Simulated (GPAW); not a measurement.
Consider Ca2NF (R-3m).

```xyz
4
Lattice="1.7717 1.0229 5.8215 -1.7717 1.0229 5.8215 0.0000 -2.0458 5.8215" Properties=species:S:1:pos:R:3 pbc="T T T"
Ca    0.0000    0.0000   12.8993
Ca    0.0000    0.0000    4.5653
F     0.0000    0.0000    8.7323
N     0.0000    0.0000    0.0000
```

Absorber: atom 4, with 6 Ca at 2.40 Å (octahedral, site symmetry -3m). Method: GPAW, LDA, full core hole (charged cell), 12-atom cell with 6.1 Å between holes, 4×4×4 k points, dipole transitions, Gaussian full width 0.9 eV up to 4 eV, rising linearly to 3.5 eV at 25 eV.

Where do the maxima of the N K edge fall?

Main maxima up to 24 eV above the zero (height): 3.9 eV (2.49), 5.8 eV (2.41), 9.7 eV (1.05), 12.9 eV (0.93) and 22.3 eV (1.39). A K edge sees empty p states on the absorber. The total-energy difference plus the lowest empty eigenvalue puts the zero at 399.85 eV. One term is added: -7.76 eV, since the hole is spin-paired here and a spin-polarised one costs that much less in the free atom (computed apart). The photon energy is then 392.09 eV. The functional and the charged cell's background leave an error in such absolute values: in the free atom LDA prices this hole 3.5 eV below PBE (computed apart), and PBE is itself good to a few eV.

The N K spectrum (energy from the lowest empty level; intensity scaled to a mean of 1 over the first 20 eV; polarised curves are means over the symmetry-equivalent atoms):

```
E (eV)  isotropic  ε ⊥ c  ε ∥ c
  -2.0       0.00   0.00   0.00
  -1.0       0.00   0.00   0.00
   0.0       0.01   0.02   0.01
   1.0       0.25   0.22   0.30
   2.0       0.97   0.62   1.68
   3.0       1.95   1.65   2.56
   4.0       2.46   2.67   2.05
   5.0       1.84   1.79   1.93
   6.0       2.34   2.69   1.63
   7.0       0.97   0.85   1.21
   8.0       0.71   0.55   1.04
   9.0       0.95   0.97   0.93
  10.0       1.03   1.12   0.86
  11.0       0.89   1.09   0.51
  12.0       0.87   1.09   0.43
  13.0       0.93   1.00   0.78
  14.0       0.75   0.66   0.91
  15.0       0.56   0.46   0.75
  16.0       0.48   0.41   0.64
  17.0       0.44   0.39   0.53
  18.0       0.48   0.48   0.49
  19.0       0.64   0.64   0.65
  20.0       0.91   0.83   1.05
  21.0       1.20   1.03   1.55
  22.0       1.38   1.22   1.70
  23.0       1.34   1.33   1.36
  24.0       1.11   1.22   0.88
  25.0       0.79   0.91   0.57
  26.0       0.57   0.64   0.45
  27.0       0.53   0.56   0.48
  28.0       0.62   0.64   0.59
```

The holes are only 6.1 Å apart, so the shape is probably not converged with cell size; no larger cell was run here. The mesh is coarse (0.31 Å⁻¹ between points), so small maxima may be mesh ripples. Lifetime broadening is put in by hand, and intensities beyond about 20 eV depend on it and on the partial waves. The structure is a computed Materials Project entry and may be a hypothetical form.

Run times and hardware (GPAW, LDA, Ca2NF, cutoff 500 eV), all on 4 MPI ranks of Intel Xeon Platinum 8488C (Sapphire Rapids), shared host:

| run | atoms | k-mesh | spectrum's k-mesh | empty bands | core hole | wall time |
| --- | --- | --- | --- | --- | --- | --- |
| SCF | 4 | 8×8×8 | – | – | – | 30 s |
| core-level spectrum | 12 | 3×3×3 | 4×4×4 | 116 | FCH | 86 s |

[Banner, clock and machine lines of the logs are left out without a mark of their own.]

[Logs are printed without paths, hosts, clocks, repeated set-up lines and the standing remarks that a program may print on its own settings, such as how far it seeks lower states.]

[Hosts, paths, dates, database ids (printed as entryN), source tags and the programs' standing remarks are cut or masked in the printed files.]

[Lists of maxima count a maximum above −3 eV only where it reaches 4 % of the highest in the window and stands out from its surroundings by 2 % of it (1.5 % where it reaches 55 %); shoulders and weaker maxima are passed over, and of the rest the first, up to two pre-edge ones and the few strongest are named.]
